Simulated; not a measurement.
# Magnetic state of YCo3B2 from several starts, part 2 of 2

A self-consistent run ends on one state, which hangs on the start. Several orders of YCo3B2 are therefore started and their energies compared.

Plane-wave spin-polarised DFT; first run at PBE; each input names its own settings.

So far. Step 2 (Order 1, typed as ferro +++): The run ends non-magnetic by the rule used here (no moment over 0.15 μB; the largest is 0.000).

## 3. Order 2, typed as antiferro q=(0,1/2,1/2) +−+−+−

Level of this step: PBE; plane-wave spin-polarised DFT, collinear, default PAW files, self-consistent single point.

Wavevectors q are in fractions of the reciprocal vectors of the first cell as typed.

Opposed moments come next.

The cell is doubled to 12 atoms to hold this order.

The input, input.yaml:

```yaml
crystal:
  lattice:
    - [5.033, 0.0, 0.0]
    - [-5.033, 8.7174117144, 0.0]
    - [-2.5165, 4.3587058572, 3.038]
  atoms:
    - { symbol: "Y", position: [0.0, 0.0, 0.0] }
    - { symbol: "Y", position: [0.0, 0.5, 0.0] }
    - { symbol: Co, position: [0.5, 0.75, 0.5], spin: 2.0 }
    - { symbol: Co, position: [0.5, 0.25, 0.5], spin: -2.0 }
    - { symbol: Co, position: [0.5, 0.0, 0.5], spin: 2.0 }
    - { symbol: Co, position: [0.5, 0.5, 0.5], spin: -2.0 }
    - { symbol: Co, position: [0.0, 0.0, 0.5], spin: 2.0 }
    - { symbol: Co, position: [0.0, 0.5, 0.5], spin: -2.0 }
    - { symbol: B, position: [0.3333333333, 0.3333333334, 0.0] }
    - { symbol: B, position: [0.3333333333, 0.8333333333, 0.0] }
    - { symbol: B, position: [0.6666666667, 0.1666666666, 0.0] }
    - { symbol: B, position: [0.6666666667, 0.6666666666, 0.0] }
magnetization:
  spin_polarized: true
kpoints:
  mp_grid: { grid: [11, 11, 11] }
hamiltonian:
  xc: pbe
scf:
  occupations: { method: fermi_dirac, width: 0.15 }
checkpoint:
  write: ground.run
  compress: false
  write_wavefunctions: false
  write_every: 100000
```

Command:

```sh
> dft run input.yaml --threads 8 --pin off --max-ram 15360MiB --backend cpu --events-out ev --progress --plain --runs-dir out
```

Numbers of over 12 decimals in the logs are rounded to 6 here.

Log:

```text
band count auto-derived: 90 (N_el = 136.0; filled up to band 68; 89 by the electrons, moments and atoms)
Engine: dft, aarch64-unknown-linux-gnu
Pseudopotentials: kind: paw
Pseudopotential: Y, paw, valence charge 11, recommended cutoff 420 eV (normal), Y.paw
Pseudopotential: Co, paw, valence charge 17, recommended cutoff 420 eV (normal), Co.paw
Pseudopotential: B, paw, valence charge 3, recommended cutoff 420 eV (normal), B.paw
Functional definition: PBE
  parameter kappa = 0.804
  parameter beta = 0.066725
  exchange = pbe_x(kappa = kappa, mu = beta*pi^2/3)
  correlation = pbe_c(beta = beta)
Crystal: 12 atoms, lattice volume = 133.291 Å³
Basis set: ecut = 420 eV, 2609 PW (Γ)
Bands: 90, of which v1, the nominal top of the filled ones, is band 68 counted from 1 (67 counted from 0)
Symmetry: 4 space group operations
Space group: Imm2 (ITA 44), of the structure as read, at distance tolerance 5.1e-5 Å
Magnetic group: BNS 44.234 (UNI 332), of the structure as read, at distance tolerance 5.1e-5 Å
k-points: 216 of 1331 (time reversal used)
Non-local potential: Y, projectors of the file, l = 0: 3, l = 1: 2, l = 2: 2, l = 3: 1
Non-local potential: Co, projectors of the file, l = 0: 3, l = 1: 2, l = 2: 3, l = 3: 1
Non-local potential: B, projectors of the file, l = 0: 2, l = 1: 2, l = 2: 1
PAW form: soft (Blöchl's): semilocal exchange-correlation on the pseudo side does not see the compensation charge
PAW one-centre angular grid: Y, 590 points (default); XC on 64 Gauss nodes
PAW one-centre angular grid: Co, 590 points (default); XC on 64 Gauss nodes
PAW one-centre angular grid: B, 110 points (default); XC on 64 Gauss nodes
Initial density: superposition of atomic densities (chi_scale 0.1, normalization cell, long waves kept (reshape's long-wave potential 0.00 eV rms))
Starting moments: Σ|m| = 12 μB on 6 of 12 sites
Starting magnetic order: antiferromagnet; a translation exchanges its spin sublattices: spin-degenerate at every k-point
Initial wavefunctions: pseudopotential atomic-orbital guess
Functional: x = pbe(κ = 0.804, μ = 0.219515), c = pbe(β = 0.066725)
SCF iter   1: F=—  HF=-39095.107397 eV  |F-HF|=—  |Δ(HF+E_count)|=         —  Δρ=1.74e-1 (↑1.74e-1 ↓1.74e-1)  dr2=5.84e1  dr2_m=1.79e1  M=0.000 μB ∫|m|=4.416 μB  β_m=0.30  ethr=3.10e-3  ⟨swp⟩=5.2  Hψ=64712  notcnv=0  defer=299
Mixer restart at iter 1: flushing history
preconditioner: auto → Kerker (q_TF=auto, 2.737 Å⁻¹)  [metal: Δε(μ)=0.002 eV  Ē_g=9.527 eV  σ=0.150 eV  W_gap=0.00  n_scr=46 (ndim 8)  ℏωp=29.5 eV  f_vac=0.000  D(μ)=10.61/eV (n_scr^D=124)]
spin=Collinear: Kerker preconditioning applied to the charge; magnetization (m = ρ↑ − ρ↓) channel mixes plain (no charge-response kernel on spin).
SCF iter   2: F=—  HF=-39076.561697 eV  |F-HF|=—  |Δ(HF+E_count)|=    1.85e1  Δρ=9.20e-2 (↑9.20e-2 ↓9.20e-2)  dr2=1.38e0  dr2_m=9.90e0  M=0.000 μB ∫|m|=4.008 μB  β_m=0.38  ethr=3.10e-3  ⟨swp⟩=3.1  Hψ=43789  notcnv=0  defer=546
SCF iter   3: F=—  HF=-39079.282724 eV  |F-HF|=—  |Δ(HF+E_count)|=    2.72e0  Δρ=7.36e-2 (↑7.36e-2 ↓7.36e-2)  dr2=4.40e-1  dr2_m=6.41e0  M=0.000 μB ∫|m|=2.684 μB  β_m=0.38  ethr=1.01e-3  ⟨swp⟩=2.0  Hψ=33312  notcnv=0  defer=831
SCF iter   4: F=—  HF=-39083.403880 eV  |F-HF|=—  |Δ(HF+E_count)|=    4.12e0  Δρ=4.12e-2 (↑4.12e-2 ↓4.12e-2)  dr2=2.32e0  dr2_m=1.50e0  M=0.000 μB ∫|m|=1.090 μB  β_m=0.68  ethr=3.23e-4  ⟨swp⟩=2.0  Hψ=38049  notcnv=0  defer=831
SCF iter   5: F=—  HF=-39083.876257 eV  |F-HF|=—  |Δ(HF+E_count)|=   4.72e-1  Δρ=1.45e-2 (↑1.45e-2 ↓1.45e-2)  dr2=4.93e-1  dr2_m=9.98e-3  M=0.000 μB ∫|m|=0.072 μB  β_m=0.84  ethr=3.23e-4  ⟨swp⟩=2.6  Hψ=41325  notcnv=0  defer=1146
SCF iter   6: F=—  HF=-39084.056568 eV  |F-HF|=—  |Δ(HF+E_count)|=   1.80e-1  Δρ=3.85e-3 (↑3.85e-3 ↓3.85e-3)  dr2=3.98e-2  dr2_m=1.57e-3  M=0.000 μB ∫|m|=0.067 μB  β_m=0.91  ethr=3.23e-4  ⟨swp⟩=2.0  Hψ=40793  notcnv=0  defer=1113
SCF iter   7: F=—  HF=-39084.069228 eV  |F-HF|=—  |Δ(HF+E_count)|=   1.27e-2  Δρ=3.68e-3 (↑3.68e-3 ↓3.68e-3)  dr2=4.12e-2  dr2_m=4.39e-4  M=0.000 μB ∫|m|=0.044 μB  β_m=0.64  ethr=2.93e-5  ⟨swp⟩=2.0  Hψ=37323  notcnv=0  defer=1114
SCF iter   8: F=—  HF=-39084.064633 eV  |F-HF|=—  |Δ(HF+E_count)|=   4.59e-3  Δρ=5.44e-4 (↑5.44e-4 ↓5.44e-4)  dr2=8.86e-4  dr2_m=1.42e-4  M=0.000 μB ∫|m|=0.022 μB  β_m=0.82  ethr=2.93e-5  ⟨swp⟩=2.0  Hψ=25904  notcnv=0  defer=1114
SCF iter   9: F=—  HF=-39084.065530 eV  |F-HF|=—  |Δ(HF+E_count)|=   8.97e-4  Δρ=3.82e-4 (↑3.82e-4 ↓3.82e-4)  dr2=6.40e-4  dr2_m=5.13e-6  M=0.000 μB ∫|m|=0.002 μB  β_m=0.89  ethr=6.52e-7  ⟨swp⟩=2.0  Hψ=27975  notcnv=0  defer=1114
SCF iter  10: F=—  HF=-39084.065653 eV  |F-HF|=—  |Δ(HF+E_count)|=   1.23e-4  Δρ=1.30e-4 (↑1.30e-4 ↓1.30e-4)  dr2=6.96e-5  dr2_m=7.05e-7  M=0.000 μB ∫|m|=0.001 μB  β_m=0.95  ethr=4.70e-7  ⟨swp⟩=2.0  Hψ=23714  notcnv=0  defer=1114
SCF iter  11: F=—  HF=-39084.065655 eV  |F-HF|=—  |Δ(HF+E_count)|=   2.48e-6  Δρ=1.88e-5 (↑1.88e-5 ↓1.88e-5)  dr2=1.35e-6  dr2_m=3.69e-8  M=0.000 μB ∫|m|=0.000 μB  β_m=0.88  ethr=5.12e-8  ⟨swp⟩=2.0  Hψ=26571  notcnv=0  defer=1114
SCF iter  12: F=—  HF=-39084.065656 eV  |F-HF|=—  |Δ(HF+E_count)|=   5.25e-7  Δρ=1.87e-5 (↑1.87e-5 ↓1.87e-5)  dr2=1.42e-6  dr2_m=5.25e-9  M=0.000 μB ∫|m|=0.000 μB  β_m=0.94  ethr=9.94e-10  ⟨swp⟩=2.0  Hψ=26256  notcnv=0  defer=1114
SCF iter  13: F=—  HF=-39084.065656 eV  |F-HF|=—  |Δ(HF+E_count)|=   7.73e-8  Δρ=6.52e-6 (↑6.52e-6 ↓6.52e-6)  dr2=2.07e-7  dr2_m=5.11e-10  M=0.000 μB ∫|m|=0.000 μB  β_m=0.97  ethr=9.94e-10  ⟨swp⟩=2.1  Hψ=22427  notcnv=0  defer=1114
SCF iter  14: F=—  HF=-39084.065656 eV  |F-HF|=—  |Δ(HF+E_count)|=   1.24e-8  Δρ=2.33e-6 (↑2.33e-6 ↓2.33e-6)  dr2=1.95e-8  dr2_m=1.83e-10  M=0.000 μB ∫|m|=0.000 μB  β_m=0.98  ethr=1.52e-10  ⟨swp⟩=2.0  Hψ=26582  notcnv=0  defer=1114
SCF iter  15: F=-39084.065656 eV  HF=-39084.065656 eV  |F-HF|=9.23e-9  |Δ(HF+E_count)|=  7.64e-10  Δρ=1.52e-6 (↑1.52e-6 ↓1.52e-6)  dr2=9.59e-9  dr2_m=1.91e-11  M=0.000 μB ∫|m|=0.000 μB  ethr=1.43e-11  ⟨swp⟩=1.0  Hψ=46973  notcnv=0
SCF 1 converged in 15 iterations: F = -39084.065656 eV  dr2 = 9.59e-9
[...]
```

Wall time 6.3 min (8 threads of Arm Neoverse V1, shared host); peak memory 4.6 GiB.

The run was cut off at the time limit after its SCF loop had closed; no result of it is taken.

## 4. Start 3: antiferro q=(0,1/2,1/2) +−+−−+

A self-consistent run from these starting moments shows which magnetic state they lead to.

The cell is doubled to 12 atoms to hold this order.

input.yaml: that of step 3 with these lines changed.

```diff
@@ -12,4 +12,4 @@
     - { symbol: Co, position: [0.5, 0.5, 0.5], spin: -2.0 }
-    - { symbol: Co, position: [0.0, 0.0, 0.5], spin: 2.0 }
-    - { symbol: Co, position: [0.0, 0.5, 0.5], spin: -2.0 }
+    - { symbol: Co, position: [0.0, 0.0, 0.5], spin: -2.0 }
+    - { symbol: Co, position: [0.0, 0.5, 0.5], spin: 2.0 }
     - { symbol: B, position: [0.3333333333, 0.3333333334, 0.0] }
```

Log:

```text
[...]
Crystal: 12 atoms, lattice volume = 133.291 Å³
Basis set: ecut = 420 eV, 2609 PW (Γ)
Bands: 90, of which v1, the nominal top of the filled ones, is band 68 counted from 1 (67 counted from 0)
Symmetry: 4 space group operations
[...]
k-points: 216 of 1331 (time reversal used)
[...]
Starting moments: Σ|m| = 12 μB on 6 of 12 sites
[...]
k-point 0 ↑: bands = [... 64 lower, 15.3633, 15.3633, 15.5200, 15.5687, 15.6759, 15.9099, 16.3718, 17.2052, ... 18 higher]
  k-point 1 ↑: bands = [... 64 lower, 15.4886, 15.5508, 15.6740, 15.6740, 16.1771, 16.3727, 16.5020, 16.7886, ... 18 higher]
  k-point 2 ↑: bands = [... 64 lower, 15.4059, 15.9438, 15.9438, 16.1938, 16.2135, 16.3750, 16.5857, 16.8623, ... 18 higher]
  k-point 215 ↓: bands = [... 64 lower, 15.2605, 15.3707, 15.4214, 15.4714, 15.6309, 15.9964, 16.8232, 17.1247, ... 18 higher]
[key lines of the parts left out:]
SCF converged after 15 iterations
Magnetization: 0.0000 μB (68.0000 up, 68.0000 down)
Free energy (F): -39084.065656 eV
Fermi energy:    15.887280 eV
```

Wall time 5.5 min (8 threads); peak memory 4.6 GiB; 44 min of CPU time.

The site moment vanishes on all atoms.

The run ends non-magnetic by the rule used here (no moment over 0.15 μB; the largest is 0.000), 0.146 meV an atom above the first run in free energy.

## 5. Start 4: antiferro q=(0,0,1/2) +−+−−+

The cell is doubled to 12 atoms to hold this order.

This run holds the same structure in another cell (b 10.066 → 5.033 Å, c 5.879 → 6.076 Å, α 31.1 → 90.0°, β 115.3 → 90.0°).

The input, input.yaml:

```yaml
crystal:
  lattice:
    - [5.033, 0.0, 0.0]
    - [-2.5165, 4.3587058572, 0.0]
    - [0.0, 0.0, 6.076]
  atoms:
    - { symbol: "Y", position: [0.0, 0.0, 0.0] }
    - { symbol: "Y", position: [0.0, 0.0, 0.5] }
    - { symbol: Co, position: [0.5, 0.0, 0.25], spin: 2.0 }
    - { symbol: Co, position: [0.5, 0.0, 0.75], spin: -2.0 }
    - { symbol: Co, position: [0.5, 0.5, 0.25], spin: 2.0 }
    - { symbol: Co, position: [0.5, 0.5, 0.75], spin: -2.0 }
    - { symbol: Co, position: [0.0, 0.5, 0.25], spin: -2.0 }
    - { symbol: Co, position: [0.0, 0.5, 0.75], spin: 2.0 }
    - { symbol: B, position: [0.3333333333, 0.6666666667, 0.0] }
    - { symbol: B, position: [0.3333333333, 0.6666666667, 0.5] }
    - { symbol: B, position: [0.6666666667, 0.3333333333, 0.0] }
    - { symbol: B, position: [0.6666666667, 0.3333333333, 0.5] }
magnetization:
  spin_polarized: true
kpoints:
  mp_grid: { grid: [8, 8, 6] }
hamiltonian:
  xc: pbe
scf:
  occupations: { method: fermi_dirac, width: 0.15 }
checkpoint:
  write: ground.run
  compress: false
  write_wavefunctions: false
  write_every: 100000
```

Log:

```text
[...]
Crystal: 12 atoms, lattice volume = 133.291 Å³
Basis set: ecut = 420 eV, 2607 PW (Γ)
Bands: 90, of which v1, the nominal top of the filled ones, is band 68 counted from 1 (67 counted from 0)
Symmetry: 8 space group operations
[...]
k-points: 84 of 384
[...]
Starting moments: Σ|m| = 12 μB on 6 of 12 sites
[...]
k-point 0 ↑: bands = [... 64 lower, 15.3466, 15.3466, 15.3633, 15.3633, 15.5199, 15.6608, 15.6608, 16.3720, ... 18 higher]
  k-point 1 ↑: bands = [... 64 lower, 15.3489, 15.3489, 15.4934, 15.6420, 15.6420, 15.9191, 15.9191, 16.3727, ... 18 higher]
  k-point 2 ↑: bands = [... 64 lower, 15.4545, 15.6367, 15.6367, 15.9211, 15.9211, 16.3121, 16.3747, 16.3801, ... 18 higher]
  k-point 83 ↓: bands = [... 64 lower, 15.2996, 15.2996, 16.0677, 16.0677, 16.8454, 16.8454, 16.9832, 16.9832, ... 18 higher]
[key lines of the parts left out:]
SCF converged after 18 iterations
Magnetization: -0.0000 μB (68.0000 up, 68.0000 down)
Free energy (F): -39084.063207 eV
Fermi energy:    15.888951 eV
```

It took 2.2 min on 8 threads; peak memory 2.5 GiB.

The run ends non-magnetic by the rule used here (no moment over 0.15 μB; the largest is 0.000), 0.350 meV an atom above the first run in free energy.

## 6. Summary of results

- lowest state found: non-magnetic
- starts that kept a moment: 0 of 3

In words: None of the 3 starts keeps a moment, so these runs find no magnetism at this level; orders in larger cells may still exist. The runs' energies spread over 0.35 meV an atom. Not in the ranking, since the run did not finish: «antiferro q=(0,1/2,1/2) +−+−+−».

What this leaves open: The k meshes of the cells are not all equivalent, which blurs small differences. Only free energies at a smearing of 0.15 eV are compared; with states at the Fermi level the differences shift at zero width. Only the starts of this study were tried, which is no proof of the ground state: further patterns and wavevectors are not in the ranking. The cell is a database entry; whether it is the phase that this substance takes at low temperature was not checked, so the results belong to this structure alone.

[Logs and program files are shortened in this print: banners, set-up blocks, solver, clock and traceback lines can be left out without a mark of their own.]

[Logs are printed without paths, hosts, clocks, repeated set-up lines and the standing remarks that a program may print on its own settings, such as how far it seeks lower states.]

[Hosts, paths, dates, database ids (printed as entryN), source tags and the programs' standing remarks are cut or masked in the printed files.]

[Where a cell is said to come from a database of computed structures, the database is the Materials Project.]
